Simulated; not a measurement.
# Rb_Al (+1) in a 54-atom cell of AlN (F-43m), part 2 of 2

Wanted: the geometry of Rb_Al at charge +1 in AlN (F-43m), and the states that it brings. We take a cell of 54 host atoms with 1 Al taken out and 1 Rb put in.

Plane-wave PAW DFT, r2SCAN; relaxation and single points of a defect supercell at fixed charge in a uniform background.

So far: Starting point; Relaxation, r2SCAN.

## 3. Levels and charges at this geometry

Level of this step: plane-wave PAW DFT, r2SCAN; single point of a charged defect supercell on the structure relaxed with r2SCAN; PAW set soft_1.

Defect states can disperse in a cell of this size, so the energy is taken again at a 2×2×2 shifted mesh, on the relaxed structure. This run also reports how far each state near the gap is spread, and the spin density at the nuclei.

The sampling is now a 2×2×2 shifted mesh.

Contents of qp1_M3.point/input.yaml:

```yaml
crystal:
  checkpoint: "../qp1_M3.relax.run"
  host: checkpoint
total_charge: 1
basis:
  ecutwfc: 500
  xc_grid: 2
hamiltonian:
  xc: r2scan
  pseudopotentials: { kind: paw, paw: { folder: soft_1 } }
kpoints:
  mp_grid: { grid: [2, 2, 2], shift: [0.5, 0.5, 0.5] }
magnetization:
  spin_polarized: true
  initial_magnetization: 3
  spin_locking: { lock_magnetization: hard }
scf:
  occupations: { method: fermi_dirac, width: 0.01 }
  max_iter: 80
output:
  forces: true
  eigenvalues: true
  charged_corrections:
    epsilon: 4.64
    static_epsilon: 8.51
    defect_position: [0.333333, 0.666667, 0.666667]
  eigenstates: { localisation: true }
  populations: true
  efg: {}
checkpoint:
  read: "../qp1_M3.relax.run"
  write: "../qp1_M3.point.run"
  compress: false
  write_wavefunctions: false
  write_every: 100000
```

Started as:

```bash
> dft run input.yaml --threads 4 --pin off --max-ram 7536MiB --backend cpu --events-out ev --progress --plain --runs-dir out
```

Numbers of over 12 decimals in the logs are rounded to 6 here.

Output:

```text
[...]
crystal.checkpoint: the structure is that of <dir>, a `relax` run, at its step 7: its result, under r2scan at a charge of 1 e; 54 atoms read, 0 with a starting moment; crystal.structure_sha256 for this input is
Rb: output.efg is read without spin–orbit coupling, which moves field gradients at and beside such atoms by some per cent and up to a factor of two; PAW files take it under magnetization.noncollinear and magnetization.spin_orbit
[...]
Crystal: 54 atoms, lattice volume = 563.102 Å³
Basis set: ecut = 500 eV, 14331 PW (Γ), exchange–correlation on 144×144×144 points (8 copies of the dense FFT grid, shifted against one another)
Bands: 166, of which v1, the nominal top of the filled ones, is band 111 counted from 1 (110 counted from 0)
Symmetry: 1 space group operations
[...]
k-points: 4 of 8 (time reversal used)
[...]
Stability of the state it starts from, as read at its close in the collinear treatment: not read, because the mixer in use, unlike msr1, does not test its closes by its own steps (another_mixer); its run was given moments
Starting moments: Σ|m| = 3 μB on 54 of 54 sites; this step starts from the density that it was given
[...]
SCF iter  11: F=-27802.583910 eV  HF=-27802.583910 eV  |F-HF|=3.37e-8  |Δ(HF+E_count)|=   6.63e-8  Δρ=2.65e-6 (↑1.86e-6 ↓2.65e-6)  dr2=7.32e-8  dr2_τ=1.01e-9  dr2_m=4.40e-9  M=3.000 μB ∫|m|=3.327 μB  ethr=4.52e-11  ⟨swp⟩=10.2  Hψ=6088  notcnv=0
SCF 1 converged in 11 iterations: F = -27802.583910 eV  dr2 = 7.32e-8
[...]
this state was not tested for a lower state beside it, because the mixer in use, unlike msr1, does not test its closes by its own steps (another_mixer; see scf.mixing.algorithm and scf.lower_state_search)
SCF converged after 11 iterations
Magnetization: 3.0000 μB (112.0000 up, 109.0000 down)
Absolute magnetization: 3.3306 μB (∫|ρ↑−ρ↓|, with the PAW one-centre terms)
[...]
Per-site moments (μB) at R_I (Å): [(-1.0544031452580065e-5, 0.779292), (-0.000712451, 0.779438), (-4.537512332251168e-6, 0.779681), [... 51 left out ...]
Free energy (F): -27802.583910 eV
[...]
Internal energy: -27802.583910 eV  (E = F + TS)
E sigma→0 (E₀):  -27802.583910 eV
Fermi energy:    8.364732 (↑ 9.405272, ↓ 8.364732) eV
[...]
--- Forces (eV/Å), atoms counted from 1 ---
  atom   1  Al     0.01357854     0.05522508     0.05815294
  atom   2  N     -0.02641651    -0.04021114    -0.03712580
  [... 2 atoms left out ...]
  atom   5  Al     0.06969742     0.03019097     0.08252753
  [... 12 atoms left out ...]
  atom  18  N     -0.11671691    -0.05654593    -0.05953625
  [... 2 atoms left out ...]
  atom  21  Al     0.07891156     0.03939035     0.06843776
  [... 1 atom left out ...]
  atom  23  Al    -0.05184322     0.20204563    -0.04281346
  [... 6 atoms left out ...]
  atom  30  N     -0.05278275    -0.11604249    -0.05719929
  [... 2 atoms left out ...]
  atom  33  Al     0.01297261     0.01239765     0.07554974
  atom  34  N     -0.05826941    -0.05581805    -0.12552864
  atom  35  Rb     0.13325655     0.13345199     0.13952960
  atom  36  N     -0.11315538    -0.10787194    -0.11135654
  [... 14 atoms left out ...]
  atom  51  Al     0.03769831     0.07635328     0.06730865
  [... 3 atoms left out ...]
  max |Σ_I F_I| component: 5.49e-3 eV/Å
--- PAW observables at the nuclei: V_zz in 10²¹ V/m², potentials from the cell's mean, atoms counted from 1 ---
  [... 8 lines on atoms farther from the defect left out ...]
  atom   5  Al V_zz =    -1.398589   η = 0.2785   by run symmetry: allowed
            electrostatic potential = -1231.488483 V   contact ρ = 10108.339863 e/Å³   contact ρ_s (e/Å³): all electrons -0.112622, valence -0.109232
  [... 24 lines on atoms farther from the defect left out ...]
  atom  18  N  V_zz =    +5.143090   η = 0.0139   by run symmetry: allowed
[...]
atom  21  Al V_zz =    -1.397954   η = 0.2935   by run symmetry: allowed
[...]
atom  23  Al V_zz =    -1.360494   η = 0.7175   by run symmetry: allowed
[...]
atom  30  N  V_zz =    +5.147684   η = 0.0135   by run symmetry: allowed
[...]
atom  33  Al V_zz =    -1.357762   η = 0.4974   by run symmetry: allowed
[...]
atom  34  N  V_zz =    +5.200405   η = 0.0143   by run symmetry: allowed
[...]
atom  35  Rb V_zz =    +0.947493   η = 0.1120   by run symmetry: allowed
[...]
atom  36  N  V_zz =    +5.840838   η = 0.0005   by run symmetry: allowed
[...]
atom  51  Al V_zz =    -1.393731   η = 0.2960   by run symmetry: allowed
[...]
--- Charged-cell corrections in eV (Makov–Payne, q = +1.000 e, ε = 4.640 of the electrons, 8.510 with the ions) ---
[...]
E_corr1          = +0.542727  (monopole, q²α_M/2εL)
  F Makov-Payne    = n/a  (the rows are of the electrons' constant alone; dft place-levels tells what screens the charge)
[...]
--- Band table (eV; the first three rows and the last of 8) ---
[...]
[... further k-points left out ...]
--- Löwdin populations: 54 sites ---
  site symbol       q [e]    m [muB]
     0     Al      1.8718     0.0002
     1      N      6.0370    -0.0009
  [... 2 atoms left out ...]
     4     Al      1.8989    -0.0185
  [... 12 atoms left out ...]
    17      N      5.9066     0.6259
  [... 2 atoms left out ...]
    20     Al      1.8988    -0.0185
  [... 1 atom left out ...]
    22     Al      1.8989    -0.0187
  [... 6 atoms left out ...]
    29      N      5.9064     0.6266
  [... 2 atoms left out ...]
    32     Al      1.9012    -0.0175
    33      N      5.9046     0.6300
    34     Rb      7.8352     0.1130
    35      N      5.8810     0.6676
  [... 14 atoms left out ...]
    50     Al      1.8989    -0.0185
  [... 3 atoms left out ...]
  spilling = 0.008040 (of n_electrons = 221.000000)
```

The job ended after 93 s (4 threads of Arm Neoverse V2, shared host; peak memory 3 GiB).

Under r2SCAN at a 2×2×2 shifted mesh the largest force component on this structure is 0.20 eV/Å, so it isn't at rest in these settings.

States next to the filling edge at the first k-point, on the run's own zero (eigenstates.tsv). The participation number counts the atoms that a state is spread over, of 54; bands count from 0.

```
spin  band  energy (eV)  occupation  participation  largest share on  share
down   103        6.746        1.00           25.3               N40   0.08
down   104        6.747        1.00           25.3               N44   0.08
down   105        6.757        1.00           14.2               N42   0.13
down   106        6.864        1.00           25.9               N32   0.10
down   107        6.865        1.00           25.6               N24   0.10
down   108        7.663        1.00            7.4               N18   0.20
down   109        8.915        0.00            3.2               N36   0.55
down   110        8.988        0.00            4.6               N18   0.42
down   111        8.993        0.00            4.5               N30   0.35
down   112       12.070        0.00           48.6               Al9   0.03
down   113       12.220        0.00           45.3               Al9   0.04
  up   106        6.596        1.00           28.5               N24   0.06
  up   107        6.761        1.00           27.8               N40   0.07
  up   108        6.762        1.00           27.8               N44   0.06
  up   109        7.029        1.00            5.1               N36   0.41
  up   110        7.205        1.00            7.4               N34   0.30
  up   111        7.212        1.00            7.3               N30   0.28
  up   112       12.019        0.00           48.8               Al9   0.04
  up   113       12.200        0.00           45.5               Al9   0.04
  up   114       12.201        0.00           45.5               Al9   0.04
  up   115       12.230        0.00           52.3              Rb35   0.03
  up   116       12.856        0.00           44.8              Al11   0.04
```

Under r2SCAN at the first k-point of a 2×2×2 shifted mesh, the highest filled state is spin down, spread over 7 of 54 atoms, and the lowest empty one, 1.25 eV above it, is spin down, spread over 3 of 54 atoms.

Löwdin populations of the atoms near the centre, and their excess over far atoms of the same element, which can also hold differences between inequivalent host sites (the log counts sites from 0):

```
atom  distance from the centre (Å)  electrons  excess
Rb35                          0.02      7.835       -
 N34                          2.34      5.905  -0.131
 N36                          2.35      5.881  -0.154
 N18                          2.35      5.907  -0.129
 N30                          2.36      5.906  -0.129
Al21                          3.16      1.899   0.031
Al51                          3.16      1.899   0.031
Al33                          3.16      1.901   0.033
```

The largest moments in the atoms' spheres: N36 0.47, N34 0.44, N30 0.44, N18 0.44, Rb35 0.14, N42 0.07 μB.

Isotropic hyperfine couplings from the contact spin densities (Fermi contact term with core polarisation, no dipolar part), the largest:

| atom | isotope | distance from the centre (Å) | contact spin density (e/Å³) | A (MHz) |
| --- | --- | --- | --- | --- |
| Rb35 | 85Rb | 0.02 | 4.89 | 104.7 |
| N36 | 14N | 2.35 | 0.678 | 10.8 |
| N34 | 14N | 2.34 | 0.631 | 10.1 |
| N30 | 14N | 2.36 | 0.627 | 10.0 |
| N18 | 14N | 2.35 | 0.625 | 10.0 |
| Al23 | 27Al | 3.16 | -0.117 | -6.7 |
| Al53 | 27Al | 3.16 | -0.116 | -6.7 |
| Al31 | 27Al | 3.17 | -0.116 | -6.7 |
| Al21 | 27Al | 3.16 | -0.113 | -6.5 |
| Al51 | 27Al | 3.16 | -0.113 | -6.5 |

From the caveats of place-levels on the r2SCAN run of this state at a 2×2×2 shifted mesh, each cut to its opening words:

- charge +1 (3 μB): its alignment with the host at atomic sites is doubtful: the mean over the far sites moves by +0.1222 eV from their farther parts to their nearer, more than [...]
- charge +1 (3 μB): flagged: stability check not made

## 4. Results

| Quantity | Value |
| --- | --- |
| charge | +1 |
| total moment | 3.00 μB, locked in the input |
| energy gained in the first finished relaxation of this state as set up | 8.55 eV, from the randomly displaced start |
| largest displacement from the ideal sites | 0.46 Å |
| neighbours of Rb35 | N 2.34, N 2.34, N 2.34, N 2.37, Al 3.15, Al 3.15, Al 3.15, Al 3.16, Al 3.16, Al 3.16, Al 3.16, Al 3.17, Al 3.17, Al 3.18 Å |
| correction by place-levels, image charge and alignment (r2SCAN) | 0.52 eV |
| move of Rb35 off its site | 0.02 Å |
| highest filled state at the first k-point | spin down, spread over 7 of 54 atoms |
| lowest empty state at the first k-point | 1.25 eV above it, spin down, spread over 3 of 54 atoms |
| largest moment in an atom's sphere | 0.47 μB on N36; 3 others come within a tenth of that |

In words: At charge +1 the cell relaxes by 8.55 eV from its start (a figure that depends in part on that start) in its first finished relaxation; after the last one (r2SCAN) atoms stand up to 0.46 Å from the ideal sites; at the first k-point the highest filled state is spread over 7 of 54 atoms and the lowest empty one lies 1.25 eV above it. place-levels (r2SCAN) holds charge +1 at 3 μB (lowest) and 1 μB (0.11 eV over the lowest), and puts (+1/0) at 1.38 eV above the valence top, with a gap of 3.92 eV. The energy fell by 8.546 eV from the randomly displaced start; against the sites as typed, N30 ends farthest off, by 0.46 Å, once the mean shift is taken out. Against a neutral run at the same places, place-levels reads the difference in charge as narrow (1.05 Å where it is widest against the cell, wide from 1.31 Å); the carrier so read can be that of either run. Keep in mind: r2SCAN makes the gap too small and tends to spread out bound carriers; force components of up to 0.20 eV/Å remain in a run at the final settings.

[Logs are printed without paths, hosts, clocks, repeated set-up lines and the standing remarks that a program may print on its own settings, such as how far it seeks lower states.]

[Hosts, paths, dates, database ids (printed as entryN), source tags and the programs' standing remarks are cut or masked in the printed files.]

[A defect's name tells the site on which it was built; relaxed atoms can leave that site.]

[For some hosts the program warned that the k-mesh of the response run may be too coarse for force constants and the static dielectric constant; such warnings are not shown here.]
